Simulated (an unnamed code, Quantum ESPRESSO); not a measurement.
## HfS2 (P-3m1): Raman and infrared activity

Wanted: vibrational spectra of HfS2 (P-3m1) from linear and non-linear response.

Method: DFT LDA, scalar-relativistic, plane waves, PseudoDojo norm-conserving pseudopotentials, in Quantum ESPRESSO 8.0 development, patched.

The experiments to compare with:

For HfS2, 1T layered (bulk crystal), “Stress-Tuned Optical Transitions in Layered 1T-MX2 (M=Hf, Zr, Sn; X=S, Se) Crystals” (2022, pmc:9565717) quotes earlier work: lattice constant a (a, quoted experimental value) 3.63 Å [Literature value; measurement temperature not stated.]; lattice constant c (c, quoted experimental value) 5.86 Å [Literature value; measurement temperature not stated.]; band gap (fundamental indirect gap, first of three quoted experimental values) 1.96 eV [Literature value, temperature not stated; other quoted experiments give 1.80 and 1.87 eV.].

“The effect of temperature and excitation energy on Raman scattering in bulk HfS2” (2022, arxiv:2212.05924) reports for HfS2, 1T, by Raman scattering, 1.96 eV excitation (CVT-grown single crystal with iodine transport agent, 300 K): Raman mode (Eg (in-plane) at Gamma) 260.8 cm⁻¹; Raman mode (A1g (out-of-plane) at Gamma) 337.4 cm⁻¹.

## Step 1: Set-up

It takes space group P-3m1 (No. 164, trigonal). Conventional cell: a = 3.640 Å, b = 3.640 Å, c = 6.056 Å, α = 90.00°, β = 90.00°, γ = 120.00°. Hf has 6 S at 2.54 Å nearest. Nearest to S lie 3 Hf at 2.54 Å. Farther neighbours and most contacts between anions are not listed.

As a file:

```cif
data_structure
_symmetry_space_group_name_H-M 'P-3m1'
_symmetry_Int_Tables_number 164
_cell_length_a 3.6397
_cell_length_b 3.6397
_cell_length_c 6.0556
_cell_angle_alpha 90.000
_cell_angle_beta 90.000
_cell_angle_gamma 120.000
_cell_volume 69.47
loop_
_atom_site_label
_atom_site_type_symbol
_atom_site_symmetry_multiplicity
_atom_site_Wyckoff_symbol
_atom_site_fract_x
_atom_site_fract_y
_atom_site_fract_z
_atom_site_occupancy
Hf1 Hf 1 a 0.00000 0.00000 0.00000 1
S1 S 2 d 0.66667 0.33333 0.76395 1
```

## Step 2: A first look

Before anything dear is run, a loose run with smearing shows whether this is a metal and how far the cell is from rest.

The input, probe.in:

```
&CONTROL
  calculation = 'scf'
  prefix      = 'x'
  outdir      = './tmp'
  pseudo_dir  = './pseudo'
  tprnfor     = .true.
  tstress     = .true.
  verbosity   = 'high'
/
&SYSTEM
  ibrav       = 4
  celldm(1)   = 6.87796849
  celldm(3)   = 1.66376956
  nat         = 3
  ntyp        = 2
  ecutwfc     = 58.0
  occupations = 'smearing'
  smearing    = 'gaussian'
  degauss     = 0.01
/
&ELECTRONS
  conv_thr         = 1.0d-07
  mixing_beta      = 0.7
  electron_maxstep = 100
/
ATOMIC_SPECIES
 Hf    178.4900  Hf.upf
 S      32.0600  S.upf
ATOMIC_POSITIONS crystal
 Hf     0.000000000   0.000000000   0.000000000
 S      0.666666670   0.333333330   0.763952050
 S      0.333333330   0.666666670   0.236047950
K_POINTS automatic
 6 6 4 0 0 0
```

Command:

```sh
$ OMP_NUM_THREADS=1 mpirun -n 8 pw.x -nk 8 -in probe.in > probe.out
```

The log of the run:

```text
[banners, grids, parts of the stress and lines that vanish by symmetry left out]
Program PWSCF v.8.0dev
     bravais-lattice index     =            4
     lattice parameter (alat)  =       6.8780  a.u.
[...]
kinetic-energy cutoff     =      58.0000  Ry
     charge density cutoff     =     232.0000  Ry
     scf convergence threshold =      1.0E-07
[...]
Exchange-correlation= SLA-PW-NOGX-NOGC
                           (   1   4   0   0   0   0   0)
[...]
12 Sym. Ops., with inversion, found
[...]
(     0          1          0      )
                  (     0          0          1      )
[...]
(  0.0000000  1.0000000  0.0000000 )
                  (  0.0000000  0.0000000  1.0000000 )
[...]
(    -1         -1          0      )
                  (     0          0         -1      )
[...]
(    -1          0          0      )
                  (     0          0          1      )
[...]
( -0.8660254 -0.5000000  0.0000000 )
                  (  0.0000000  0.0000000  1.0000000 )
[...]
number of k points=    24  Gaussian smearing, width (Ry)=  0.0100
[...]
End of self-consistent calculation
[...]
the Fermi energy is     6.9928 ev
!    total energy              =    -157.47631877 Ry
[...]
convergence has been achieved in   8 iterations
[...]
atom    1 type  1   force =     0.00000000    0.00000000    0.00000000
     atom    2 type  2   force =     0.00000000    0.00000000    0.01199956
     atom    3 type  2   force =    -0.00000000   -0.00000000   -0.01199956
[...]
Total force =     0.016970     Total SCF correction =     0.000192
[...]
total   stress  (Ry/bohr**3)                   (kbar)     P=      -45.36
[...]
XML data file, charge density, pseudopotentials, collected wavefunctions

   JOB DONE.
```

The job ended after 5.4 s (8 MPI ranks of Intel Xeon at 2.70GHz, shared host; 41 s of CPU time).

Read from the output:

```yaml
volume_per_atom: 23.16 Å³
pressure: -4.536 GPa
gap_on_the_k_mesh: 1.072 eV
```

A gap of 1.1 eV opens on this mesh, so the crystal is taken as an insulator; the start stands at -4.5 GPa.

## Step 3: Relaxation

The harmonic expansion starts where the forces on the atoms vanish, and stress shifts the frequencies, so cell and atoms are relaxed with tight thresholds.

The input, relax.in:

```
&CONTROL
  calculation   = 'vc-relax'
  prefix        = 'x'
  outdir        = './tmp'
  pseudo_dir    = './pseudo'
  tprnfor       = .true.
  tstress       = .true.
  forc_conv_thr = 2.0d-05
  etot_conv_thr = 1.0d-07
  nstep         = 40
/
&SYSTEM
  ibrav       = 4
  celldm(1)   = 6.87796849
  celldm(3)   = 1.66376956
  nat         = 3
  ntyp        = 2
  ecutwfc     = 58.0
  occupations = 'fixed'
  nbnd        = 14
/
&ELECTRONS
  conv_thr         = 1.0d-11
  mixing_beta      = 0.7
  electron_maxstep = 100
/
&IONS
/
&CELL
  press_conv_thr = 0.2
/
ATOMIC_SPECIES
 Hf    178.4900  Hf.upf
 S      32.0600  S.upf
ATOMIC_POSITIONS crystal
 Hf     0.000000000   0.000000000   0.000000000
 S      0.666666670   0.333333330   0.763952050
 S      0.333333330   0.666666670   0.236047950
K_POINTS automatic
 9 9 6 0 0 0
```

Command:

```sh
$ OMP_NUM_THREADS=1 mpirun -n 8 pw.x -nk 8 -in relax.in > relax.out
```

The log of the run:

```text
[banners, grids, parts of the stress and lines that vanish by symmetry left out]
[banner, memory and clock lines left out]
Program PWSCF v.8.0dev

[...]
kinetic-energy cutoff     =      58.0000  Ry
     charge density cutoff     =     232.0000  Ry
     scf convergence threshold =      1.0E-11
[...]
energy convergence thresh.=      1.0E-07
     force convergence thresh. =      2.0E-05
     press convergence thresh. =      2.0E-01
     Exchange-correlation= SLA-PW-NOGX-NOGC
                           (   1   4   0   0   0   0   0)
[...]
12 Sym. Ops., with inversion, found
[...]
number of k points=    62
[...]
c_bands: 1 eigenvalues not converged on the other pools
[...]
End of self-consistent calculation
[...]
highest occupied, lowest unoccupied level (ev):     6.4794    7.5530
!    total energy              =    -157.47713880 Ry
[...]
convergence has been achieved in  15 iterations
[...]
atom    1 type  1   force =     0.00000000    0.00000000    0.00000000
     atom    2 type  2   force =     0.00000000    0.00000000    0.01172015
     atom    3 type  2   force =     0.00000000    0.00000000   -0.01172015
     Total force =     0.016575     Total SCF correction =     0.000003
[...]
total   stress  (Ry/bohr**3)                   (kbar)     P=      -46.09
[...]
number of bfgs steps    =   0
[...]
CELL_PARAMETERS (alat=  6.87796849)
[...]
ATOMIC_POSITIONS (crystal)
Hf               0.0000000000        0.0000000000        0.0000000000
S                0.6666666700        0.3333333300        0.7649762379
S                0.3333333300        0.6666666700        0.2350237621
[...]
New effective cutoffs (rho, wfc):  235.92   59.04
[...]
End of self-consistent calculation
[...]
highest occupied, lowest unoccupied level (ev):     6.7594    7.8210
!    total energy              =    -157.47987714 Ry
[...]
convergence has been achieved in  12 iterations
[...]
atom    1 type  1   force =     0.00000000   -0.00000000    0.00000000
     atom    2 type  2   force =    -0.00000000    0.00000000   -0.00172551
     atom    3 type  2   force =     0.00000000   -0.00000000    0.00172551
     Total force =     0.002440     Total SCF correction =     0.000007
[...]
total   stress  (Ry/bohr**3)                   (kbar)     P=      -20.84
[...]
number of bfgs steps    =   1
[...]
CELL_PARAMETERS (alat=  6.87796849)
[...]
ATOMIC_POSITIONS (crystal)
Hf               0.0000000000       -0.0000000000        0.0000000000
[...]
New effective cutoffs (rho, wfc):  239.81   60.01
[...]
End of self-consistent calculation
[...]
highest occupied, lowest unoccupied level (ev):     7.0251    8.0335
!    total energy              =    -157.48069220 Ry
[...]
convergence has been achieved in  12 iterations
[...]
atom    1 type  1   force =     0.00000000    0.00000000    0.00000000
     atom    2 type  2   force =     0.00000000    0.00000000   -0.01055279
     atom    3 type  2   force =    -0.00000000   -0.00000000    0.01055279
     Total force =     0.014924     Total SCF correction =     0.000003
[...]
total   stress  (Ry/bohr**3)                   (kbar)     P=       -0.98
[...]
number of bfgs steps    =   2
[...]
CELL_PARAMETERS (alat=  6.87796849)
[...]
Total force =     0.006022     Total SCF correction =     0.000007
[...]
total   stress  (Ry/bohr**3)                   (kbar)     P=       -1.86
[...]
number of bfgs steps    =  10
[...]
highest occupied, lowest unoccupied level (ev):     8.3909    8.9937
!    total energy              =    -157.48289026 Ry
[...]
convergence has been achieved in  10 iterations
[...]
Total force =     0.004427     Total SCF correction =     0.000001
[...]
total   stress  (Ry/bohr**3)                   (kbar)     P=       -0.96
[...]
number of bfgs steps    =  11
[...]
highest occupied, lowest unoccupied level (ev):     8.3190    8.9530
!    total energy              =    -157.48294333 Ry
[...]
convergence has been achieved in   8 iterations
[...]
Total force =     0.002022     Total SCF correction =     0.000004
[...]
total   stress  (Ry/bohr**3)                   (kbar)     P=       -1.08
[...]
number of bfgs steps    =  12
[...]
New effective cutoffs (rho, wfc):  261.33   66.00
[...]
highest occupied, lowest unoccupied level (ev):     8.2789    8.9321
!    total energy              =    -157.48295256 Ry
[...]
convergence has been achieved in  10 iterations
[...]
atom    2 type  2   force =    -0.00000000   -0.00000000    0.00012118
     atom    3 type  2   force =    -0.00000000   -0.00000000   -0.00012118
     Total force =     0.000171     Total SCF correction =     0.000004
[...]
total   stress  (Ry/bohr**3)                   (kbar)     P=       -0.25
[...]
number of bfgs steps    =  13
[...]
CELL_PARAMETERS (alat=  6.87796849)
[...]
ATOMIC_POSITIONS (crystal)
[...]
New effective cutoffs (rho, wfc):  261.31   66.00
[...]
End of self-consistent calculation
[...]
highest occupied, lowest unoccupied level (ev):     8.2792    8.9329
!    total energy              =    -157.48295264 Ry
[...]
convergence has been achieved in   8 iterations
[...]
atom    1 type  1   force =     0.00000000    0.00000000    0.00000000
     atom    2 type  2   force =    -0.00000000   -0.00000000    0.00001028
     atom    3 type  2   force =    -0.00000000   -0.00000000   -0.00001028
     Total force =     0.000015     Total SCF correction =     0.000001
[...]
total   stress  (Ry/bohr**3)                   (kbar)     P=       -0.04
[...]
bfgs converged in  15 scf cycles and  14 bfgs steps
[...]
End of BFGS Geometry Optimization
     Final enthalpy           =    -157.4829526422 Ry
     File ./tmp/x.bfgs deleted, as requested
[...]
CELL_PARAMETERS (alat=  6.87796849)
[...]
ATOMIC_POSITIONS (crystal)
[...]
S                0.6666666700        0.3333333300        0.7459593132
S                0.3333333300        0.6666666700        0.2540406868
[...]
Final scf calculation at the relaxed structure.
[...]
kinetic-energy cutoff     =      58.0000  Ry
     charge density cutoff     =     232.0000  Ry
     scf convergence threshold =      6.1E-13
[...]
press convergence thresh. =      2.0E-01
     Exchange-correlation= SLA-PW-NOGX-NOGC
                           (   1   4   0   0   0   0   0)
[...]
12 Sym. Ops., with inversion, found
[...]
number of k points=    62
[...]
End of self-consistent calculation
[...]
highest occupied, lowest unoccupied level (ev):     8.2792    8.9329
!    total energy              =    -157.48293538 Ry
[...]
convergence has been achieved in  17 iterations
[...]
atom    1 type  1   force =     0.00000000   -0.00000000    0.00000000
     atom    2 type  2   force =     0.00000000    0.00000000    0.00000802
     atom    3 type  2   force =    -0.00000000    0.00000000   -0.00000802
     Total force =     0.000011     Total SCF correction =     0.000001
[...]
total   stress  (Ry/bohr**3)                   (kbar)     P=       -0.06
[...]
XML data file, charge density, pseudopotentials, collected wavefunctions
```

Run time: 3 min. Hardware: 8 MPI ranks.

Relaxation path:

| step | energy less that of the first step (eV) | largest force (eV/Å) | volume (Å³) |
| --- | --- | --- | --- |
| 1 | 0.0000 | 0.3013 | 69.47 |
| 2 | -0.0373 | 0.0444 | 67.85 |
| 3 | -0.0483 | 0.2713 | 66.51 |
| 4 | -0.0518 | 0.2589 | 66.14 |
| 5 | -0.0557 | 0.2028 | 65.80 |
| 6 | -0.0594 | 0.1118 | 65.35 |
| 7 | -0.0618 | 0.0175 | 64.82 |
| 8 | -0.0637 | 0.0283 | 64.41 |
| 9 | -0.0670 | 0.0676 | 63.81 |
| 10 | -0.0714 | 0.0965 | 63.03 |
| 11 | -0.0763 | 0.1095 | 61.99 |
| 12 | -0.0783 | 0.0805 | 61.53 |
| 13 | -0.0790 | 0.0368 | 61.80 |
| 14 | -0.0791 | 0.0031 | 61.92 |
| 15 | -0.0791 | 0.0003 | 61.91 |
| 16 | -0.0789 | 0.0002 | 61.91 |

| conventional cell, symmetrised | before | after | change |
| --- | --- | --- | --- |
| a (Å) | 3.640 | 3.549 | -2.5 % |
| b (Å) | 3.640 | 3.549 | -2.5 % |
| c (Å) | 6.056 | 5.675 | -6.3 % |
| volume (Å³/atom) | 23.16 | 20.64 | -10.9 % |

The atoms that moved most (Å, as changes of fractional coordinates times the final cell):

| atom | dx | dy | dz | length |
| --- | --- | --- | --- | --- |
| S2 | 0.000 | 0.000 | -0.102 | 0.102 |
| S3 | 0.000 | 0.000 | 0.102 | 0.102 |

The relaxed structure:

```
CELL_PARAMETERS angstrom
3.54938 0.00000 0.00000
-1.77469 3.07386 0.00000
0.00000 0.00000 5.67480
ATOMIC_POSITIONS crystal
Hf 0.00000 0.00000 0.00000
S 0.66667 0.33333 0.74596
S 0.33333 0.66667 0.25404
```

The last row of the table of steps is pw.x's closing run on a basis chosen anew for the final cell, so its energy can jump.

This step gave:

| Item | Value |
| --- | --- |
| volume per atom | 20.64 Å³ |
| pressure | -0.006000 GPa |
| gap on the k-mesh | 0.6537 eV |

The volume changes by -10.9 % from the cell with which this run began.

## Step 4: Ground state

The response is built on this ground state, so it is converged far tighter than an energy would need. With a gap, occupations are fixed, which also allows the response to an electric field.

The input, scf.in:

```
&CONTROL
  calculation = 'scf'
  prefix      = 'x'
  outdir      = './tmp'
  pseudo_dir  = './pseudo'
  tprnfor     = .true.
  tstress     = .true.
/
&SYSTEM
  ibrav       = 4
  celldm(1)   = 6.70736106
  celldm(3)   = 1.59881357
  nat         = 3
  ntyp        = 2
  ecutwfc     = 58.0
  occupations = 'fixed'
  nbnd        = 14
/
&ELECTRONS
  conv_thr         = 1.0d-12
  mixing_beta      = 0.7
  electron_maxstep = 100
/
ATOMIC_SPECIES
 Hf    178.4900  Hf.upf
 S      32.0600  S.upf
ATOMIC_POSITIONS crystal
 Hf     0.000000000   0.000000000   0.000000000
 S      0.666666667   0.333333333   0.745959313
 S      0.333333333   0.666666667   0.254040687
K_POINTS automatic
 9 9 6 0 0 0
```

Command:

```sh
$ OMP_NUM_THREADS=1 mpirun -n 8 pw.x -nk 8 -in scf.in > scf.out
```

The log of the run:

```text
[banners, grids, parts of the stress and lines that vanish by symmetry left out]
[banner, memory and clock lines left out]
Program PWSCF v.8.0dev

[...]
kinetic-energy cutoff     =      58.0000  Ry
     charge density cutoff     =     232.0000  Ry
     scf convergence threshold =      1.0E-12
[...]
Exchange-correlation= SLA-PW-NOGX-NOGC
                           (   1   4   0   0   0   0   0)
[...]
12 Sym. Ops., with inversion, found
[...]
number of k points=    62
[...]
End of self-consistent calculation
[...]
highest occupied, lowest unoccupied level (ev):     8.2792    8.9329
!    total energy              =    -157.48293538 Ry
[...]
convergence has been achieved in  16 iterations
[...]
atom    1 type  1   force =     0.00000000    0.00000000    0.00000000
     atom    2 type  2   force =    -0.00000000   -0.00000000    0.00000790
     atom    3 type  2   force =    -0.00000000   -0.00000000   -0.00000790
     Total force =     0.000011     Total SCF correction =     0.000002
[...]
total   stress  (Ry/bohr**3)                   (kbar)     P=       -0.06
[...]
XML data file, charge density, pseudopotentials, collected wavefunctions
```

It took 21 s on 8 MPI ranks; 2.7 min of CPU time.

The cell stands at -0.0060 GPa, close enough for phonons.

[end of part 1 of 3]

[Host names and launcher messages were left out of these logs when they were recorded.]

[Logs are printed without paths, hosts, clocks, repeated set-up lines and the standing remarks that a program may print on its own settings, such as how far it seeks lower states.]

[Hosts, paths, dates, database ids (printed as entryN), source tags and the programs' standing remarks are cut or masked in the printed files.]
